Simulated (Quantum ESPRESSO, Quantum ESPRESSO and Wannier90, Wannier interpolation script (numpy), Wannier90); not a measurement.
# Hf: Hall response under strain

Aim: follow the Hall conductivities of Hf as the cell is strained.

Calculated with Quantum ESPRESSO and Wannier90; PBE, plane waves, spinors with spin–orbit coupling; Wannier interpolation.

This is a report of a sequence of runs, with most program output left out.

### Step 1. The structure

Symmetry: P6_3/mmc, No. 194, hexagonal system. Conventional cell: a = 3.197 Å, b = 3.197 Å, c = 5.058 Å, α = 90.00°, β = 90.00°, γ = 120.00°. Hf has 12 Hf at 3.13 to 3.20 Å nearest.

The cell is taken from the Crystallography Open Database. 

### Step 2. The state with spin–orbit coupling, Quantum ESPRESSO

A spin Hall current needs spin–orbit coupling here, so the states are spinors from the start. The run fixes the density and the energy scale for the windows of the Wannier step.

scf.in reads:

```
&control
  calculation = 'scf', prefix = 'w', outdir = './tmp', pseudo_dir = './pseudo'
/
&system
  ibrav = 0, nat = 2, ntyp = 1
  ecutwfc = 49
  occupations = 'smearing', smearing = 'fd', degauss = 0.003675
  nbnd = 55
  noncolin = .true., lspinorb = .true.
/
&electrons
  conv_thr = 1e-09, mixing_beta = 0.4, mixing_mode = 'plain', electron_maxstep = 100
/
CELL_PARAMETERS angstrom
 3.19670000 0.00000000 0.00000000
 -1.59835000 2.76842341 0.00000000
 0.00000000 0.00000000 5.05780000
ATOMIC_SPECIES
 Hf 1.0 Hf.upf
ATOMIC_POSITIONS crystal
 Hf 0.33333333 0.66666667 0.25000000
 Hf 0.66666667 0.33333333 0.75000000
K_POINTS automatic
 8 8 4 0 0 0
```

The run is started by

```console
$ OMP_NUM_THREADS=1 mpirun -n 4 pw.x -nk 4 -in scf.in > scf.out
```

Run time: 31 s. Hardware: 4 MPI ranks of Arm Neoverse V1, shared host.

Read from the output:

| Quantity | Value |
| --- | --- |
| Fermi energy | 14.61 eV |

The run, held to time reversal, converged; its Fermi energy lies at 14.61 eV on this program's zero.

### Step 3. States on the Wannier mesh

This interface needs every point of a uniform mesh, without symmetry, and many empty states for the outer window.

nscf.in reads:

```
&control
  calculation = 'nscf', prefix = 'w', outdir = './tmp', pseudo_dir = './pseudo', verbosity = 'low'
/
&system
  ibrav = 0, nat = 2, ntyp = 1
  ecutwfc = 49
  occupations = 'smearing', smearing = 'fd', degauss = 0.003675
  nbnd = 90
  noncolin = .true., lspinorb = .true.
  nosym = .true., noinv = .true.
/
&electrons
  conv_thr = 1e-09, mixing_beta = 0.4, mixing_mode = 'plain', electron_maxstep = 100, diago_full_acc = .true.
/
CELL_PARAMETERS angstrom
 3.19670000 0.00000000 0.00000000
 -1.59835000 2.76842341 0.00000000
 0.00000000 0.00000000 5.05780000
ATOMIC_SPECIES
 Hf 1.0 Hf.upf
ATOMIC_POSITIONS crystal
 Hf 0.33333333 0.66666667 0.25000000
 Hf 0.66666667 0.33333333 0.75000000
K_POINTS crystal
75
 0.0000000000 0.0000000000 0.0000000000 0.01333333
 0.0000000000 0.0000000000 0.3333333333 0.01333333
 0.0000000000 0.0000000000 0.6666666667 0.01333333
 ... (the rest of the uniform mesh)
```

The run is started by

```console
$ OMP_NUM_THREADS=1 mpirun -n 4 pw.x -nk 4 -in nscf.in > nscf.out
```

Wall time 2.1 min (4 MPI ranks).

### Step 4. Overlaps, projections and spin matrices

Overlaps between neighbouring points give spreads and the position operator; the spin matrices serve the spin current.

pw2wan.in reads:

```
&inputpp
  outdir = './tmp', prefix = 'w', seedname = 'w'
  write_mmn = .true., write_amn = .true., write_spn = .true., spn_formatted = .true.
/
```

The run is started by

```console
$ OMP_NUM_THREADS=1 mpirun -n 4 pw2wannier90.x -in pw2wan.in > pw2wannier90.out
```

Wall time 26 s (4 MPI ranks).

### Step 5. Wannier90

The subspace is chosen for smoothness across the zone with the frozen states kept; with no localisation steps the functions are the projections of the trial orbitals on that subspace.

w.win reads:

```
num_wann = 36
num_bands = 74
exclude_bands = 1-16
dis_win_max = 49.4
dis_froz_max = 17.61
dis_num_iter = 100
dis_conv_tol = 1e-7
dis_mix_ratio = 0.8
num_iter = 0
conv_tol = 1e-6
conv_window = 4
num_print_cycles = 50
guiding_centres = true
spinors = true
spn_formatted = true
write_u_matrices = true
begin projections
f=0.333333,0.666667,0.250000:s;p;d
f=0.666667,0.333333,0.750000:s;p;d
end projections
begin unit_cell_cart
ang
 3.19670000 0.00000000 0.00000000
 -1.59835000 2.76842341 0.00000000
 0.00000000 0.00000000 5.05780000
end unit_cell_cart
begin atoms_frac
Hf 0.33333333 0.66666667 0.25000000
Hf 0.66666667 0.33333333 0.75000000
end atoms_frac
mp_grid = 5 5 3
begin kpoints
 0.0000000000 0.0000000000 0.0000000000
 0.0000000000 0.0000000000 0.3333333333
 0.0000000000 0.0000000000 0.6666666667
 ... (the rest of the uniform mesh)
end kpoints
```

The run is started by

```console
$ OMP_NUM_THREADS=1 mpirun -n 4 wannier90.x w > wannier90.out
```

Wannier90's subspace iteration was stopped at its cap, which is common practice; the check of the interpolation is the first test of the model.

Read from the output:

- gauge-invariant spread: 40.07 Å²
- diagonal spread: 0.03323 Å²
- off-diagonal spread: 27.78 Å²
- total spread: 67.88 Å²

Interpolated by postw90 (geninterp) along a path through the zone, the model misses the run's bands near the Fermi energy by 28 meV r.m.s. (104 meV at most).

### Step 6. Interpolation on dense meshes

Now the model is summed over the zone. Several meshes show the convergence; the finer ones use the symmetry of the state to skip equivalent points.

A script takes Wannier90's subspace and gauge as they are, with no iterations of its own, and reads the exact spin matrices. Pairs of states closer than 0.02 eV are damped in the spin and orbital sums (the key broadening serves the optics alone). Meshes are rounded to multiples of the Wannier mesh, and the results are averaged over the point group, which imposes its zeros and equalities. 

berry.in reads:

```
seed = w
model = wannier90
reduce_mesh = true
fermi_energy = 14.61366
temperature = 300
threads = 4
electrons = 8
meshes = 30 30 18  60 60 36  90 90 54
outer_window = 7.05 49.4
frozen_window = 7.05 17.61
broadening = 0.2
```

The run is started by

```console
$ python berry.py berry.in
```

Elapsed: 47 s, on 4 threads; peak memory 0.42 GiB.

The model follows the run's bands within 1.5 eV of the Fermi energy to 28 meV r.m.s. and 104 meV at worst, inside the 50 and 400 meV that were set as limits.

On the meshes from coarse to fine the spin Hall component z:xy at 300 K reads -374, -375 and -374 (hbar/e) S/cm. The last step changes it by under 1 %, so at the Fermi energy the sum has settled for this model.

T = 300 K, mesh [90, 90, 54]. The spin Hall conductivity by shift of the Fermi energy, zero at the neutral filling; values in (hbar/e) S/cm:

| shift of the Fermi energy (eV) | z:xy | x:yz | y:zx |
| --- | --- | --- | --- |
| -1.50 | 856 | 582 | 500 |
| -1.40 | 1256 | 652 | 579 |
| -1.30 | 1090 | 652 | 586 |
| -1.20 | 766 | 453 | 409 |
| -1.10 | 594 | 292 | 268 |
| -1.00 | 519 | 211 | 201 |
| -0.90 | 521 | 109 | 165 |
| -0.80 | 436 | -11.5 | 148 |
| -0.65 | 50.6 | 163 | 213 |
| -0.55 | -28.1 | 396 | 441 |
| -0.45 | -34 | 721 | 739 |
| -0.35 | -220 | 330 | 350 |
| -0.25 | -456 | 133 | 161 |
| -0.15 | -544 | 53.5 | 118 |
| -0.05 | -467 | -33.9 | 112 |
| 0.00 | -374 | -77.4 | 126 |
| 0.05 | -255 | -127 | 158 |
| 0.15 | 28.1 | -233 | 272 |
| 0.25 | 261 | -306 | 331 |
| 0.35 | 295 | -333 | 176 |
| 0.45 | 157 | -376 | -31.1 |
| 0.55 | 10.9 | -422 | -198 |
| 0.65 | -153 | -486 | -360 |
| 0.80 | -624 | -635 | -513 |
| 0.90 | -1040 | -798 | -545 |
| 1.00 | -1076 | -978 | -812 |
| 1.10 | -1052 | -1211 | -1184 |
| 1.20 | -1127 | -1177 | -1208 |
| 1.30 | -1106 | -1084 | -1159 |
| 1.40 | -1010 | -1019 | -1063 |
| 1.50 | -812 | -973 | -895 |

### Step 7. The state with spin–orbit coupling, Quantum ESPRESSO

The cell is changed (volume strain -0.060, counted from the unstrained cell), and the chain is run anew.

The cell differs from the one that the last finished run ended in (a 3.197 → 3.131 Å, b 3.197 → 3.131 Å, c 5.058 → 4.955 Å).

Edit scf.in of step 2 so:

```diff
@@ -14,5 +14,5 @@
 CELL_PARAMETERS angstrom
- 3.19670000 0.00000000 0.00000000
- -1.59835000 2.76842341 0.00000000
- 0.00000000 0.00000000 5.05780000
+ 3.13144291 0.00000000 0.00000000
+ -1.56572146 2.71190911 0.00000000
+ 0.00000000 0.00000000 4.95455062
 ATOMIC_SPECIES
```

The run is started by

```console
$ OMP_NUM_THREADS=1 mpirun -n 4 pw.x -nk 4 -in scf.in > scf.out
```

Elapsed: 30 s, on 4 MPI ranks; 2 min of CPU time.

This step gave:

```yaml
fermi_energy: 15.70 eV
```

The run, held to time reversal, converged; its Fermi energy lies at 15.70 eV on this program's zero.

### Step 8. Wannier90

Wannier90 is run for this member, with no localisation steps.

Edit w.win of step 5 so:

```diff
@@ -3,4 +3,4 @@
 exclude_bands = 1-16
-dis_win_max = 49.4
-dis_froz_max = 17.61
+dis_win_max = 51.88
+dis_froz_max = 18.7
 dis_num_iter = 100
@@ -22,5 +22,5 @@
 ang
- 3.19670000 0.00000000 0.00000000
- -1.59835000 2.76842341 0.00000000
- 0.00000000 0.00000000 5.05780000
+ 3.13144291 0.00000000 0.00000000
+ -1.56572146 2.71190911 0.00000000
+ 0.00000000 0.00000000 4.95455062
 end unit_cell_cart
```

The run is started by

```console
$ OMP_NUM_THREADS=1 mpirun -n 4 wannier90.x w > wannier90.out
```

Wannier90's subspace iteration was stopped at its cap, which is common practice; the check of the interpolation is the first test of the model.

Read from the output:

```
gauge-invariant spread : 39.52 Å²
diagonal spread        : 0.04045 Å²
off-diagonal spread    : 27.23 Å²
total spread           : 66.79 Å²
```

Interpolated by postw90 (geninterp) along a path through the zone, the model misses the run's bands near the Fermi energy by 30 meV r.m.s. (107 meV at most).

### Step 9. Berry-phase sums

The same sums are made on Wannier90's model.

berry.in reads:

```
seed = w
model = wannier90
reduce_mesh = true
fermi_energy = 15.70128
temperature = 300
threads = 4
electrons = 8
meshes = 30 30 18  60 60 36  90 90 54
outer_window = 7.9 51.88
frozen_window = 7.9 18.7
broadening = 0.2
```

The run is started by

```console
$ python berry.py berry.in
```

It took 47 s on 4 threads; peak memory 0.44 GiB.

The model follows the run's bands within 1.5 eV of the Fermi energy to 30 meV r.m.s. and 107 meV at worst, inside the 50 and 400 meV that were set as limits.

On the meshes from coarse to fine the spin Hall component z:xy at 300 K reads -488, -493 and -494 (hbar/e) S/cm. The last step changes it by under 1 %, so at the Fermi energy the sum has settled for this model.

### Step 10. The other members

The remaining members follow the same steps, on meshes that follow the cell. Their meshes and the values on the three meshes of the zone sum are listed; a run whose values don't stand shows the reason.

| run | SCF mesh | Wannier mesh | finest sum | spin Hall value on the three meshes |
| --- | --- | --- | --- | --- |
| volume strain -0.030 | 8×8×4 | 5×5×3 | 90×90×54 | -425, -426, -427 |
| volume strain +0.030 | 8×8×4 | 5×5×3 | 85×85×51 | -332, -332, -332 |
| volume strain +0.060 | 7×7×4 | 5×5×3 | 85×85×51 | -287, -288, -288 |

### Step 11. Side by side

| run | spin Hall conductivity ((hbar/e) S/cm) | miss along the path near the Fermi energy, r.m.s. (eV) |
| --- | --- | --- |
| unstrained | -374 | 0.0281 |
| volume strain -0.060 | -494 | 0.0298 |
| volume strain -0.030 | -427 | 0.0288 |
| volume strain +0.030 | -332 | 0.0247 |
| volume strain +0.060 | -288 | 0.0244 |

The runs together, line z:xy. Table of spin Hall conductivity, z:xy by shift of the Fermi energy, zero at the neutral filling; values in (hbar/e) S/cm:

| shift of the Fermi energy (eV) | unstrained | volume strain -0.060 | volume strain -0.030 | volume strain +0.030 | volume strain +0.060 |
| --- | --- | --- | --- | --- | --- |
| -1.50 | 856 | 1112 | 968 | 836 | 793 |
| -1.35 | 1247 | 1003 | 1142 | 1244 | 1156 |
| -1.20 | 766 | 640 | 699 | 853 | 962 |
| -1.05 | 547 | 534 | 533 | 573 | 608 |
| -0.90 | 521 | 516 | 534 | 504 | 495 |
| -0.75 | 294 | 132 | 215 | 363 | 393 |
| -0.60 | -4 | -73.2 | -33.5 | 22.9 | 38.6 |
| -0.45 | -34 | -103 | -64.4 | -14.7 | -8.3 |
| -0.30 | -360 | -352 | -354 | -362 | -366 |
| -0.15 | -544 | -625 | -583 | -504 | -448 |
| 0.00 | -374 | -494 | -427 | -332 | -288 |
| 0.15 | 28.1 | -43.3 | 8.5 | 27.2 | 22.8 |
| 0.30 | 310 | 329 | 328 | 278 | 242 |
| 0.45 | 157 | 177 | 174 | 136 | 105 |
| 0.60 | -65 | -33.1 | -40.7 | -91.9 | -138 |
| 0.75 | -414 | -341 | -364 | -470 | -540 |
| 0.90 | -1040 | -886 | -975 | -1042 | -1035 |
| 1.05 | -1049 | -1055 | -1057 | -1049 | -1085 |
| 1.20 | -1127 | -1019 | -1080 | -1158 | -1169 |
| 1.35 | -1061 | -1059 | -1088 | -1033 | -1012 |
| 1.50 | -812 | -984 | -910 | -737 | -729 |

The three components z:xy, x:yz and y:zx, in (ħ/e) S/cm:

| run | z:xy | x:yz | y:zx |
| --- | --- | --- | --- |
| unstrained | -374 | -77 | 126 |
| volume strain -0.060 | -494 | -63 | 145 |
| volume strain -0.030 | -427 | -70 | 136 |
| volume strain +0.030 | -332 | -83 | 115 |
| volume strain +0.060 | -288 | -94 | 104 |

### Step 12. A fit, tried on a run left out

If no state crosses the Fermi energy abruptly, the value should move smoothly with the strain ε, and a parabola σ = c0 + c1 ε + c2 ε² should hold the slope and its change. Runs flagged as in doubt, or whose last mesh step exceeds 10 %, are not used. The run “volume strain +0.030” is left out of the fit.

| ε | computed ((hbar/e) S/cm) | fit | residual |
| --- | --- | --- | --- |
| -0.060 | -494 | -493 | -1 |
| -0.030 | -427 | -429 | 2 |
| 0.000 | -374 | -373 | -1 |
| 0.060 | -288 | -288 | 0 |

Least squares gives c0 = -372.8, c1 = 1710 and c2 = -5000 (hbar/e) S/cm, with an r.m.s. residual of 1.0. At ε = 0.030 the fit gives (-372.8) + (1710) × (0.030) + (-5000) × (0.030)² = -326, and the run left out has -332.

### Step 13. Results

- spin Hall conductivity z:xy, unstrained: -374 (hbar/e) S/cm
- spin Hall conductivity z:xy, volume strain -0.060: -494 (hbar/e) S/cm
- spin Hall conductivity z:xy, volume strain -0.030: -427 (hbar/e) S/cm
- spin Hall conductivity z:xy, volume strain +0.030: -332 (hbar/e) S/cm
- spin Hall conductivity z:xy, volume strain +0.060: -288 (hbar/e) S/cm

**Reading.** The component that moves most, z:xy, spans -494 to -288 (ħ/e) S/cm over the 5 runs whose values stand. Atoms moved with the cell and were not relaxed. The fit misses the run left out by 6 (hbar/e) S/cm, against a spread of 206 over the series. All runs share the errors of the recipe, which such a test can't show. Only the intrinsic part is computed; wherever there are carriers, scattering adds side-jump and skew parts of either sign.

[Logs and program files are shortened in this print: banners, set-up blocks, solver, clock and traceback lines can be left out without a mark of their own.]

[Logs are printed without paths, hosts, clocks, repeated set-up lines and the standing remarks that a program may print on its own settings, such as how far it seeks lower states.]

[Hosts, paths, dates, database ids (printed as entryN), source tags and the programs' standing remarks are cut or masked in the printed files.]

[Where a cell is said to come from a database of computed structures, the database is the Materials Project.]

[Lattice constants of own cells that a recipe calls measured were typed without a cited source.]

[This study's Quantum ESPRESSO runs used version 7.5.]
